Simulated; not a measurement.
## CsSnI3: convergence and level of theory in optics

Aim: to see which settings the spectrum of CsSnI3 depends on, and what each costs. The cell comes from an older database entry, whose edges can differ from later determinations, mostly by under a per cent.

Method: DFT, PBE, plane-wave PAW, default files, scalar-relativistic, independent-particle optical response without local fields.

The database entry behind the starting cell lists a temperature of 500 K, so it need not match the best structure at ambient conditions.

In doubt: masses and optical values from hybrid runs of this build are listed as unsure, which bears on optical spectra.

## (1) Set-up

The structure is cubic, space group Pm-3m (No. 221). The conventional cell has a = 6.206 Å, b = 6.206 Å, c = 6.206 Å, α = 90.00°, β = 90.00°, γ = 90.00°. Nearest to Cs lie 12 I at 4.39 Å. I has 2 Sn at 3.10 Å and 4 Cs at 4.39 Å nearest. Nearest to Sn lie 6 I at 3.10 Å. Farther neighbours and most contacts between anions are not listed.

## (2) Spectrum

With the density converged, the vertical transitions are summed over the zone.

input.yaml reads:

```yaml
crystal:
  lattice:
    - [6.2057, 0.0, 0.0]
    - [0.0, 6.2057, 0.0]
    - [0.0, 0.0, 6.2057]
  atoms:
    - { symbol: Cs, position: [0.0, 0.0, 0.0] }
    - { symbol: I, position: [0.5, 0.5, 0.0] }
    - { symbol: I, position: [0.5, 0.0, 0.5] }
    - { symbol: I, position: [0.0, 0.5, 0.5] }
    - { symbol: Sn, position: [0.5, 0.5, 0.5] }
kpoints:
  mp_grid: { grid: [4, 4, 4] }
scf:
  occupations: { method: fixed }
hamiltonian:
  xc: pbe
  pseudopotentials: { kind: paw }
output:
  optics:
    e_range: [0, 20]
    de: 0.05
    sigma: 0.15
    nscf_kmesh: { grid: [4, 4, 4] }
    bands: { spectra_wanted_up_to: 20 }
```

Launch:

```sh
> dft run input.yaml --threads 4 --pin off --max-ram 8192MiB --backend cpu --events-out ev --progress --plain --runs-dir out
```

Numbers of over 12 decimals in the logs are rounded to 6 here.

What it wrote:

```text
[...]
Crystal: 5 atoms, lattice volume = 238.986 Å³
Basis set: ecut = 420 eV, 4697 PW (Γ)
Bands: 45, of which v1, the nominal top of the filled ones, is band 37 counted from 1 (36 counted from 0)
[...]
Space group: Pm-3m (ITA 221), of the structure as read, at distance tolerance 6.2e-5 Å
k-points: 10 of 64
[...]
preconditioner: auto → Resta (q_TF=auto, 2.244 Å⁻¹)  ε∞=3.0  [insulator: Δε(μ)=0.313 eV  Ē_g=9.688 eV  n_scr=32 (ndim 8)  ℏωp=13.6 eV  f_vac=0.147  ε∞_Penn≈3.0]
[...]
SCF 1 converged in 9 iterations: F = -34238.399599 eV  dr2 = 3.86e-12
[...]
SCF converged after 9 iterations
Free energy (F): -34238.399599 eV
[...]
Fermi energy:    5.314252 eV
[...]
(head of the table of spectra)
# eps_inf(xx yy zz) = 10.035186 10.035186 10.035186
# eps_inf_bands = all
# eps_inf_summed_bands(xx yy zz) = 9.998816 9.998816 9.998816
# eps_inf_completed(xx yy zz) = 10.035186 10.035186 10.035186
# k_sum = mesh_cells
# eps2_relative_error = 0.0016
# eps_inf_relative_error = 0.0037
# f_sum_n_eff(xx yy zz) = 53.558928 53.558928 53.558928 of n_electrons = 74.000000
# f_sum_n_eff_momentum_only(xx yy zz) = 33.088125 33.088125 33.088125
# n_bands = 137
# n_bands_set_by = photon_energy
# valid_up_to_ev = 25.470176
# evaluated_top_ev = 72.500000
# all_electron_strengths = true
# band_completion = completed
# lanczos_steps = 7
# wanted_up_to_ev = 20.000000
# change_inside_cells = 0.0004 (estimated)
```

Wall time 39 s (4 threads of AMD EPYC 9R14 (Zen 4), shared host); peak memory 1.9 GiB.

Numbers from this step:

```
electronic dielectric constant ε∞, mean over x, y and z (by symmetry where fewer were run)                                                          : 10.04
absorption onset, first axis (α over 10⁴ cm⁻¹, or the direct gap if that lies higher)                                                               : 0.4509 eV
main peak of Im epsilon, first axis                                                                                                                 : 2.487 eV
photocurrent from vertical transitions in a film 500 nm thick on a perfect mirror (two passes), AM1.5G, no front reflection, all carriers collected : 65.93 mA/cm²
least direct gap on the mesh                                                                                                                        : 0.3067 eV
bands summed                                                                                                                                        : 137
spectra valid up to                                                                                                                                 : 25.47 eV
program's estimate of the k-sum error in Im epsilon                                                                                                 : 0.16 %
electrons in the f-sum                                                                                                                              : 53.56
```

The Im ε, any direction has structure finer than the step of the table below, so its rows give means over 0.5 eV, whole bins alone (the curve runs from 0 to 20 eV). Peaks (eV: height): 2.50: 8.36, 6.10: 5.81, 8.20: 4.32, 13.35: 2.30.

The Im ε, any direction by photon energy; means over each step:

```tsv
photon energy (eV)	Im ε, any direction
0.5	1.52
1.0	3.24
1.5	6.62
2.0	7.62
2.5	7.86
3.0	5.04
3.5	4.37
4.0	2.62
4.5	2.08
5.0	2.24
5.5	2.80
6.0	5.34
6.5	4.86
7.0	3.12
7.5	2.91
8.0	3.67
8.5	3.54
9.0	2.55
9.5	1.75
10.0	1.66
10.5	1.43
11.0	1.08
11.5	1.20
12.0	0.959
12.5	1.31
13.0	1.69
13.5	2.04
14.0	1.78
14.5	1.33
15.0	0.998
15.5	0.852
16.0	0.600
16.5	0.481
17.0	0.427
17.5	0.376
18.0	0.326
18.5	0.336
19.0	0.354
19.5	0.300
```

## (3) Base functional on a coarse mesh, 3×3×3

A hybrid is affordable only on a coarse mesh and without interpolation, so the base functional is run as a yardstick in that way too.

input.yaml, the sections that differ from step 2:

```yaml
kpoints:
  mp_grid: { grid: [3, 3, 3] }
scf:
  occupations: { method: fixed }
  n_extra_bands: 18
output:
  optics:
    e_range: [0, 12]
    de: 0.05
    sigma: 0.2
    nscf_kmesh: { grid: [3, 3, 3] }
    kdotp_interpolation: "off"
    bands: scf
# crystal, hamiltonian: as in step 2
```

What it wrote:

```text
[...]
Crystal: 5 atoms, lattice volume = 238.986 Å³
Basis set: ecut = 420 eV, 4697 PW (Γ)
Bands: 55, of which v1, the nominal top of the filled ones, is band 37 counted from 1 (36 counted from 0)
[...]
k-points: 4 of 27
[...]
SCF 1 converged in 9 iterations: F = -34238.666270 eV  dr2 = 8.07e-12
[...]
SCF converged after 9 iterations
Free energy (F): -34238.666270 eV
[...]
Fermi energy:    3.758486 eV
[...]
(head of the table of spectra)
# eps_inf(xx yy zz) = 4.001232 4.001232 4.001232
# eps_inf_bands = summed_by_request
# eps_inf_summed_bands(xx yy zz) = 4.001232 4.001232 4.001232
# k_sum = mesh_points (output.optics.kdotp_interpolation: off)
# eps_inf_error_estimate = unknown
# f_sum_n_eff(xx yy zz) = 25.729997 25.729997 25.729997 of n_electrons = 74.000000
# f_sum_n_eff_momentum_only(xx yy zz) = 21.952909 21.952909 21.952909
# n_bands = 55
# valid_up_to_ev = 9.060721
# loss_band_truncation_warned_of = loss_summed_bands_xx loss_summed_bands_yy loss_summed_bands_zz
# evaluated_top_ev = 54.800000
# all_electron_strengths = true
```

Run time: 2.4 s. Hardware: 4 threads; peak memory 0.6 GiB.

Read-outs, printed or worked out from the files:

```
electronic dielectric constant ε∞, mean over x, y and z (by symmetry where fewer were run) : 4.001
least direct gap on the mesh                                                               : 3.088 eV
bands summed                                                                               : 55
spectra valid up to                                                                        : 9.061 eV
electrons in the f-sum                                                                     : 25.73
```

The sum runs over mesh points 0.34 Å⁻¹ apart with no interpolation, so peaks are partly noise of the mesh and static values carry its error.

The runs together. Table of Im ε by photon energy; read off at these points:

```tsv
photon energy (eV)	base run	base functional on a coarse mesh, 3×3×3
0.00	0	0
0.50	1.65	0
1.00	3.16	0
1.50	6.93	0
2.00	7.48	0
2.50	8.36	3.8e-4
3.00	4.72	1.76
3.50	4.43	5.27
4.00	2.57	6.18
4.50	2.06	3.03
5.00	2.31	1.96
5.50	2.61	3.36
6.00	5.62	6.36
6.10	5.81	7.50
6.50	4.99	4.42
7.00	3.04	3.76
7.50	2.98	1.78
8.00	3.75	2.86
8.20	4.32	4.95
8.50	3.51	4.17
9.00	2.58	2.12
9.50	1.70	-
10.00	1.68	-
10.50	1.40	-
11.00	0.990	-
11.50	1.28	-
12.00	0.940	-
12.50	1.30	-
13.00	1.57	-
13.35	2.30	-
13.50	2.14	-
14.00	1.91	-
14.50	1.38	-
15.00	0.965	-
15.50	0.794	-
16.00	0.598	-
16.50	0.477	-
17.00	0.412	-
17.50	0.364	-
18.00	0.317	-
18.50	0.329	-
19.00	0.364	-
19.50	0.299	-
20.00	0.220	-
```

ε∞ goes from 10.0 to 4.00 and the least direct gap goes from 0.307 to 3.09 eV, in 6.2 % of the base run's time. The lines are 0.2 eV wide here and 0.15 eV there, which moves peaks by itself. This run lacks the estimate for the higher bands; the summed bands alone gave 10.00 in the other.

## (4) Hybrid HSE06

A hybrid functional mixes in exact exchange, which opens the gap towards quasiparticle values at a higher cost.

This step: DFT, HSE06, plane-wave PAW, default files, scalar-relativistic, independent-particle optical response without local fields.

input.yaml: that of step 3 with these lines changed.

```diff
@@ -17,3 +17,3 @@
 hamiltonian:
-  xc: pbe
+  xc: hse06
   pseudopotentials: { kind: paw }
@@ -25,3 +25,2 @@
     nscf_kmesh: { grid: [3, 3, 3] }
-    kdotp_interpolation: "off"
     bands: scf
```

What it wrote:

```text
[...]
Crystal: 5 atoms, lattice volume = 238.986 Å³
Basis set: ecut = 420 eV, 4697 PW (Γ)
Bands: 55, of which v1, the nominal top of the filled ones, is band 37 counted from 1 (36 counted from 0)
[...]
k-points: 4 of 27
[...]
SCF 4 converged in 3 iterations: F = -34261.896646 eV  dr2 = 2.89e-12
[...]
Free energy (F): -34261.896646 eV
[...]
Fermi energy:    3.452759 eV
[...]
(head of the table of spectra)
# eps_inf(xx yy zz) = 3.499464 3.499464 3.499464
# eps_inf_bands = summed_by_request
# eps_inf_summed_bands(xx yy zz) = 3.499464 3.499464 3.499464
# k_sum = mesh_points (a hybrid's exchange is known at the k-points alone)
# f_sum_n_eff(xx yy zz) = 28.299380 28.299380 28.299380 of n_electrons = 74.000000
# f_sum_n_eff_momentum_only(xx yy zz) = 19.465066 19.465066 19.465066
# n_bands = 55
# valid_up_to_ev = 6.936074
[...]
# evaluated_top_ev = 58.350000
# all_electron_strengths = true
```

Wall time 3.2 min (4 threads); peak memory 2.7 GiB.

Read-outs, printed or worked out from the files:

* electronic dielectric constant ε∞, mean over x, y and z (by symmetry where fewer were run): 3.499
* least direct gap on the mesh: 3.567 eV
* spectra valid up to: 6.936 eV
* electrons in the f-sum: 28.30

The sum runs over mesh points 0.34 Å⁻¹ apart with no interpolation, so peaks are partly noise of the mesh and static values carry its error.

The runs together. Table of Im ε by photon energy; read off at these points:

```tsv
photon energy (eV)	yardstick	hybrid HSE06
2.40	1.5e-5	0
2.60	0.00553	0
2.80	0.268	0
3.00	1.76	7.6e-4
3.20	2.12	0.0810
3.40	4.16	1.17
3.50	5.27	2.11
3.60	4.76	2.30
3.80	3.96	0.926
4.00	6.18	2.58
4.05	6.20	3.25
4.20	4.75	4.04
4.40	3.14	3.03
4.60	2.85	1.70
4.80	2.26	5.42
4.90	2.23	6.19
5.00	1.96	4.86
5.20	2.16	2.42
5.40	3.44	3.19
5.60	3.06	2.94
5.80	3.30	1.86
6.00	6.36	1.44
6.10	7.50	1.68
6.20	6.98	2.27
6.40	5.04	3.67
6.60	3.90	2.75
6.80	3.02	2.07
7.00	3.76	-
7.15	4.63	-
7.20	4.52	-
7.40	2.54	-
7.60	1.50	-
7.80	1.83	-
8.00	2.86	-
8.20	4.95	-
8.25	5.13	-
8.40	4.61	-
8.60	3.75	-
8.80	2.67	-
9.00	2.12	-
```

Against “base functional on a coarse mesh, 3×3×3”: ε∞ goes from 4.00 to 3.50 and the least direct gap goes from 3.09 to 3.57 eV, at 81 times that run's time.

## (5) Functional LDA

Another local or semilocal functional on the same cell shows how much of the result is the choice of functional.

This step: DFT, LDA, plane-wave PAW, default files, scalar-relativistic, independent-particle optical response without local fields.

input.yaml: that of step 4 with these lines changed.

```diff
@@ -12,8 +12,7 @@
 kpoints:
-  mp_grid: { grid: [3, 3, 3] }
+  mp_grid: { grid: [4, 4, 4] }
 scf:
   occupations: { method: fixed }
-  n_extra_bands: 18
 hamiltonian:
-  xc: hse06
+  xc: lda
   pseudopotentials: { kind: paw }
@@ -21,6 +20,6 @@
   optics:
-    e_range: [0, 12]
+    e_range: [0, 20]
     de: 0.05
-    sigma: 0.2
-    nscf_kmesh: { grid: [3, 3, 3] }
-    bands: scf
+    sigma: 0.15
+    nscf_kmesh: { grid: [4, 4, 4] }
+    bands: { spectra_wanted_up_to: 20 }
```

What it wrote:

```text
[...]
Crystal: 5 atoms, lattice volume = 238.986 Å³
Basis set: ecut = 420 eV, 4697 PW (Γ)
Bands: 45, of which v1, the nominal top of the filled ones, is band 37 counted from 1 (36 counted from 0)
[...]
k-points: 10 of 64
[...]
SCF 1 converged in 10 iterations: F = -33456.372860 eV  dr2 = 5.30e-13
[...]
SCF converged after 10 iterations
Free energy (F): -33456.372860 eV
[...]
Fermi energy:    4.911536 eV
[...]
(head of the table of spectra)
# eps_inf(xx yy zz) = 10.524890 10.524890 10.524890
# eps_inf_bands = all
# eps_inf_summed_bands(xx yy zz) = 10.487798 10.487798 10.487798
# eps_inf_completed(xx yy zz) = 10.524890 10.524890 10.524890
# k_sum = mesh_cells
# eps2_relative_error = 0.0016
# eps_inf_relative_error = 0.0037
# f_sum_n_eff(xx yy zz) = 53.575981 53.575981 53.575981 of n_electrons = 74.000000
# f_sum_n_eff_momentum_only(xx yy zz) = 33.101019 33.101019 33.101019
# n_bands = 137
# n_bands_set_by = photon_energy
# valid_up_to_ev = 25.363955
# evaluated_top_ev = 72.250000
# all_electron_strengths = true
# band_completion = completed
# lanczos_steps = 7
# wanted_up_to_ev = 20.000000
# change_inside_cells = 0.0004 (estimated)
```

The job ended after 39 s (4 threads; peak memory 1.9 GiB; 2.5 min of CPU time).

Numbers from this step:

```
electronic dielectric constant ε∞, mean over x, y and z (by symmetry where fewer were run)                                                          : 10.52
absorption onset, first axis (α over 10⁴ cm⁻¹, or the direct gap if that lies higher)                                                               : 0.4375 eV
main peak of Im epsilon, first axis                                                                                                                 : 2.416 eV
centre of weight of the strongest loss peak in the window                                                                                           : 17.25 eV
photocurrent from vertical transitions in a film 500 nm thick on a perfect mirror (two passes), AM1.5G, no front reflection, all carriers collected : 66.15 mA/cm²
least direct gap on the mesh                                                                                                                        : 0.2871 eV
bands summed                                                                                                                                        : 137
spectra valid up to                                                                                                                                 : 25.36 eV
electrons in the f-sum                                                                                                                              : 53.58
```

The Im ε has structure finer than the step of the table below, so its rows give means over 0.5 eV, whole bins alone (the curve runs from 0 to 20 eV). Peaks (eV: height): base run 2.50: 8.36, 6.10: 5.81, 8.20: 4.32, 13.35: 2.30; functional LDA 2.40: 8.98, 5.90: 6.10, 8.05: 3.97, 13.15: 2.18.

The runs together. Im ε against photon energy; means over each step:

```tsv
photon energy (eV)	base run	functional LDA
0.5	1.52	1.65
1.0	3.24	3.46
1.5	6.62	7.06
2.0	7.62	8.16
2.5	7.86	8.14
3.0	5.04	5.49
3.5	4.37	4.08
4.0	2.62	2.61
4.5	2.08	2.43
5.0	2.24	2.41
5.5	2.80	3.93
6.0	5.34	5.83
6.5	4.86	4.09
7.0	3.12	2.94
7.5	2.91	2.90
8.0	3.67	3.78
8.5	3.54	3.26
9.0	2.55	2.35
9.5	1.75	1.63
10.0	1.66	1.55
10.5	1.43	1.32
11.0	1.08	1.10
11.5	1.20	1.18
12.0	0.959	1.14
12.5	1.31	1.57
13.0	1.69	1.91
13.5	2.04	1.73
14.0	1.78	1.67
14.5	1.33	1.04
15.0	0.998	1.06
15.5	0.852	0.703
16.0	0.600	0.568
16.5	0.481	0.443
17.0	0.427	0.444
17.5	0.376	0.373
18.0	0.326	0.353
18.5	0.336	0.344
19.0	0.354	0.341
19.5	0.300	0.298
```

ε∞ goes from 10.0 to 10.5, the least direct gap goes from 0.307 to 0.287 eV, the onset goes from 0.451 to 0.437 eV and the main peak goes from 2.49 to 2.42 eV, at about the same cost.

## (6) Functional r2SCAN

The geometry of step 2 again, with the functional and the cutoff changed.

One rung up from the GGA: a meta-GGA.

This step: DFT, r2SCAN, plane-wave PAW, default files, scalar-relativistic, independent-particle optical response without local fields.

input.yaml: that of step 5 with these lines changed.

```diff
@@ -16,3 +16,3 @@
 hamiltonian:
-  xc: lda
+  xc: r2scan
   pseudopotentials: { kind: paw }
```

Total energies of two functionals don't compare. The cutoff isn't typed and follows the default for these files.

What it wrote:

```text
[...]
Crystal: 5 atoms, lattice volume = 238.986 Å³
Basis set: ecut = 500 eV, 6043 PW (Γ), exchange–correlation on 192×192×192 points (64 copies of the dense FFT grid, shifted against one another)
Bands: 45, of which v1, the nominal top of the filled ones, is band 37 counted from 1 (36 counted from 0)
[...]
k-points: 10 of 64
[...]
SCF 1 converged in 9 iterations: F = -34313.835510 eV  dr2 = 2.62e-12
[...]
SCF converged after 9 iterations
Free energy (F): -34313.835510 eV
[...]
Fermi energy:    5.260304 eV
[...]
(head of the table of spectra)
# eps_inf(xx yy zz) = 8.569872 8.569872 8.569872
# eps_inf_bands = all
# eps_inf_summed_bands(xx yy zz) = 8.535606 8.535606 8.535606
# eps_inf_completed(xx yy zz) = 8.569872 8.569872 8.569872
# k_sum = mesh_cells
# eps2_relative_error = 0.0006
# eps_inf_relative_error = 0.0037
# f_sum_n_eff(xx yy zz) = 56.503442 56.503442 56.503442 of n_electrons = 74.000000
# f_sum_n_eff_momentum_only(xx yy zz) = 31.443015 31.443015 31.443015
# n_bands = 137
# n_bands_set_by = photon_energy
# valid_up_to_ev = 26.649147
# evaluated_top_ev = 74.900000
# all_electron_strengths = true
# band_completion = completed
# lanczos_steps = 7
# wanted_up_to_ev = 20.000000
# change_inside_cells = 0.0004 (estimated)
```

It took 50 s on 4 threads; peak memory 2.5 GiB; 3.2 min of CPU time.

Read-outs, printed or worked out from the files:

| Item | Value |
| --- | --- |
| electronic dielectric constant ε∞, mean over x, y and z (by symmetry where fewer were run) | 8.570 |
| absorption onset, first axis (α over 10⁴ cm⁻¹, or the direct gap if that lies higher) | 0.5465 eV |
| main peak of Im epsilon, first axis | 2.746 eV |
| photocurrent from vertical transitions in a film 500 nm thick on a perfect mirror (two passes), AM1.5G, no front reflection, all carriers collected | 63.76 mA/cm² |
| least direct gap on the mesh | 0.4225 eV |
| spectra valid up to | 26.65 eV |
| program's estimate of the k-sum error in Im epsilon | 0.06 % |
| electrons in the f-sum | 56.50 |

(Continued in part 2 of 2.)

[Logs are printed without paths, hosts, clocks, repeated set-up lines and the standing remarks that a program may print on its own settings, such as how far it seeks lower states.]

[Hosts, paths, dates, database ids (printed as entryN), source tags and the programs' standing remarks are cut or masked in the printed files.]
